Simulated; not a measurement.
# Collinear magnetic orders of SrFe2As2, part 2 of 2

Wanted: the moments of SrFe2As2 and the energy of each order that was tried.

Plane-wave spin-polarised DFT; first run at PBEsol; each input names its own settings.

So far, largest site moment (μB): step 2 (start 1: ferro ++) 1.68; step 3 (run 2 (antiferro +−)) 1.68; step 4 (run 3 (antiferro q=(1/2,1/2,1/2) +−+−)) 0.585; step 5 (order 4, typed as antiferro q=(1/2,1/2,1/2) +−−+) 1.61.

In doubt: couplings from runs with rigid moments are approximate, which bears on exchange couplings and what follows from them.

## (6) Order 5, typed as antiferro q=(0,1/2,0) +−+−

Level of this step: PBEsol; plane-wave spin-polarised DFT, collinear, default PAW files, self-consistent single point.

The density is converged from the given moments; the state reached depends on that start.

The cell is doubled to 10 atoms to hold this order.

This run holds the same structure in another cell (a 13.553 → 6.776 Å, b 12.364 → 13.553 Å, c 3.924 → 6.776 Å, α 90.0 → 146.3°, β 73.2 → 146.3°, γ 24.2 → 48.3°).

Input file input.yaml:

```yaml
crystal:
  lattice:
    - [-1.96215, 1.96215, 6.1822]
    - [3.9243, -3.9243, 12.3644]
    - [1.96215, 1.96215, -6.1822]
  atoms:
    - { symbol: Sr, position: [0.0, 0.0, 0.0] }
    - { symbol: Sr, position: [0.0, 0.5, 0.0] }
    - { symbol: Fe, position: [0.25, 0.375, 0.5], spin: 2.8 }
    - { symbol: Fe, position: [0.25, 0.875, 0.5], spin: -2.8 }
    - { symbol: Fe, position: [0.75, 0.125, 0.5], spin: 2.8 }
    - { symbol: Fe, position: [0.75, 0.625, 0.5], spin: -2.8 }
    - { symbol: As, position: [0.36, 0.18, 0.0] }
    - { symbol: As, position: [0.36, 0.68, 0.0] }
    - { symbol: As, position: [0.64, 0.32, 0.0] }
    - { symbol: As, position: [0.64, 0.82, 0.0] }
magnetization:
  spin_polarized: true
kpoints:
  mp_grid: { grid: [16, 8, 16] }
hamiltonian:
  xc: pbesol
scf:
  occupations: { method: fermi_dirac, width: 0.05 }
checkpoint:
  write: ground.run
  compress: false
  write_wavefunctions: false
  write_every: 100000
```

Started as:

```console
> dft run input.yaml --threads 8 --pin off --max-ram 15360MiB --backend cpu --events-out ev --progress --plain --runs-dir out
```

Numbers of over 12 decimals in the logs are rounded to 6 here.

The program printed:

```text
[...]
Crystal: 10 atoms, lattice volume = 190.413 Å³
Basis set: ecut = 420 eV, 3761 PW (Γ), FFT grids on a1+a3, a2+2a3, a3
Bands: 94, of which v1, the nominal top of the filled ones, is band 72 counted from 1 (71 counted from 0)
Symmetry: 4 space group operations
[...]
k-points: 554 of 2048
[...]
Starting moments: Σ|m| = 11.2 μB on 4 of 10 sites
[...]
Free energy (F): -44037.314303 eV
[...]
Internal energy: -44037.239065 eV  (E = F + TS)
E sigma→0 (E₀):  -44037.276684 eV
Entropy (-TS):   -0.075238 eV (-7.524 meV/atom)
Fermi energy:    12.352026 eV
[...]
[key lines of the parts left out:]
SCF converged after 14 iterations
Magnetization: 0.0000 μB (72.0000 up, 72.0000 down)
```

Run time: 2.9 min. Hardware: 8 threads of Arm Neoverse V2, shared host; peak memory 9.9 GiB.

The run ends antiferromagnetic, with moments up to 1.67 μB, 0.718 meV an atom below the first run in free energy.

## (7) Start 6: antiferro q=(0,0,1/2) +−−+

This order needs a doubled cell of 10 atoms.

This run holds the same structure in another cell (b 13.553 → 6.776 Å, c 6.776 → 13.553 Å).

input.yaml, the sections that differ from step 6:

```yaml
crystal:
  lattice:
    - [-1.96215, 1.96215, 6.1822]
    - [1.96215, -1.96215, 6.1822]
    - [3.9243, 3.9243, -12.3644]
  atoms:
    - { symbol: Sr, position: [0.0, 0.0, 0.0] }
    - { symbol: Sr, position: [0.0, 0.0, 0.5] }
    - { symbol: Fe, position: [0.25, 0.75, 0.25], spin: 2.8 }
    - { symbol: Fe, position: [0.25, 0.75, 0.75], spin: -2.8 }
    - { symbol: Fe, position: [0.75, 0.25, 0.25], spin: -2.8 }
    - { symbol: Fe, position: [0.75, 0.25, 0.75], spin: 2.8 }
    - { symbol: As, position: [0.36, 0.36, 0.0] }
    - { symbol: As, position: [0.36, 0.36, 0.5] }
    - { symbol: As, position: [0.64, 0.64, 0.0] }
    - { symbol: As, position: [0.64, 0.64, 0.5] }
kpoints:
  mp_grid: { grid: [16, 16, 8] }
# magnetization, hamiltonian, scf, checkpoint: as in step 6
```

The program printed:

```text
[...]
Crystal: 10 atoms, lattice volume = 190.413 Å³
Basis set: ecut = 420 eV, 3763 PW (Γ), FFT grids on a1+a2+a3, a2, −a1+a2
Bands: 94, of which v1, the nominal top of the filled ones, is band 72 counted from 1 (71 counted from 0)
Symmetry: 8 space group operations
[...]
k-points: 333 of 2048
[...]
Starting moments: Σ|m| = 11.2 μB on 4 of 10 sites
[...]
Free energy (F): -44037.610394 eV
[...]
Internal energy: -44037.585241 eV  (E = F + TS)
E sigma→0 (E₀):  -44037.597817 eV
Entropy (-TS):   -0.025153 eV (-2.515 meV/atom)
Fermi energy:    12.301579 eV
[...]
[key lines of the parts left out:]
SCF converged after 13 iterations
Magnetization: 0.0000 μB (72.0000 up, 72.0000 down)
```

Wall time 93 s (8 threads); peak memory 6.1 GiB; 12 min of CPU time.

The run ends antiferromagnetic, with moments up to 1.89 μB, 30.3 meV an atom below the first run in free energy.

## (8) Energies of the orders

Lowest of the starts tried; no proof of the ground state; «order kept» is no where a typed moment turned over or fell under 0.15 μB. Ranking, by row:

```tsv
typed order	final state	order kept	energy over the lowest (meV an atom)	energy (meV a magnetic atom)	largest moment (μB)	net moment (μB a cell)	atoms
antiferro q=(0,0,1/2) +--+	antiferromagnetic	yes	0	0	1.895	0	10
antiferro q=(0,1/2,0) +-+-	antiferromagnetic	yes	29.61	74.02	1.666	0	10
antiferro +-	antiferromagnetic	yes	30.33	75.82	1.675	0	5
ferro ++	antiferromagnetic	no	30.33	75.82	1.675	0	5
antiferro q=(1/2,1/2,1/2) +--+	antiferromagnetic	yes	35.91	89.77	1.614	0	10
antiferro q=(1/2,1/2,1/2) +-+-	antiferromagnetic	yes	49.46	123.6	0.585	0	10
```

## (9) Do the couplings give these energies?

Couplings from a run on the lowest state (rigid moments), the nearest shells, then any above a tenth of the largest J:

```tsv
pair	distance (Å)	mean J (meV)	range within the shell (meV)
Fe–Fe	2.77	-10.5	25
Fe–Fe	3.92	-10.8	0
Fe–Fe	5.55	-1.58	2.1
Fe–Fe	6.18	-2.05	0
Fe–Fe	6.20	1.23	2.1
Fe–Fe	6.78	-0.195	0.85
Fe–Fe	7.32	-0.186	0.50
Fe–Fe	7.85	0.195	0
```

With E = −Σ J e·e over ordered pairs, summed pair by pair out to 10.01 Å, the orders cost (meV a magnetic atom):

```tsv
typed order	self-consistent	from the couplings
antiferro q=(0,0,1/2) +--+	0.0	0.0
antiferro q=(0,1/2,0) +-+-	74.0	91.1
antiferro +-	75.8	110.0
antiferro q=(1/2,1/2,1/2) +--+	89.8	114.8
antiferro q=(1/2,1/2,1/2) +-+-	123.6	174.0
```

## (10) Outcome

```
lowest state found                : antiferromagnetic (typed antiferro q=(0,0,1/2) +−−+)
largest site moment in that state : 1.89 μB
net moment a cell in that state   : 0 μB
next state                        : antiferromagnetic, 74.0 meV a magnetic atom higher
```

In words: Of the runs that finished, the antiferromagnetic state from the start «antiferro q=(0,0,1/2) +−−+» lies lowest, with moments up to 1.89 μB, 74 meV a magnetic atom below the next, another antiferromagnetic state. 1 of 6 starts lost or turned typed moments, so their energies belong to the state reached, not the one typed. The couplings rank the orders as the self-consistent runs do; the largest miss is 50.3 meV, on an order at 124 meV.

What this leaves open: Only free energies at a smearing of 0.05 eV are compared; with states at the Fermi level the differences shift at zero width. Only 5 distinct end states were reached, which is no proof of the ground state: further patterns and wavevectors are not in the ranking. The cell is a database entry; whether it is the phase that this substance takes at low temperature was not checked, so the results belong to this structure alone.

[Logs and program files are shortened in this print: banners, set-up blocks, solver, clock and traceback lines can be left out without a mark of their own.]

[Logs are printed without paths, hosts, clocks, repeated set-up lines and the standing remarks that a program may print on its own settings, such as how far it seeks lower states.]

[Hosts, paths, dates, database ids (printed as entryN), source tags and the programs' standing remarks are cut or masked in the printed files.]

[Where a cell is said to come from a database of computed structures, the database is the Materials Project.]
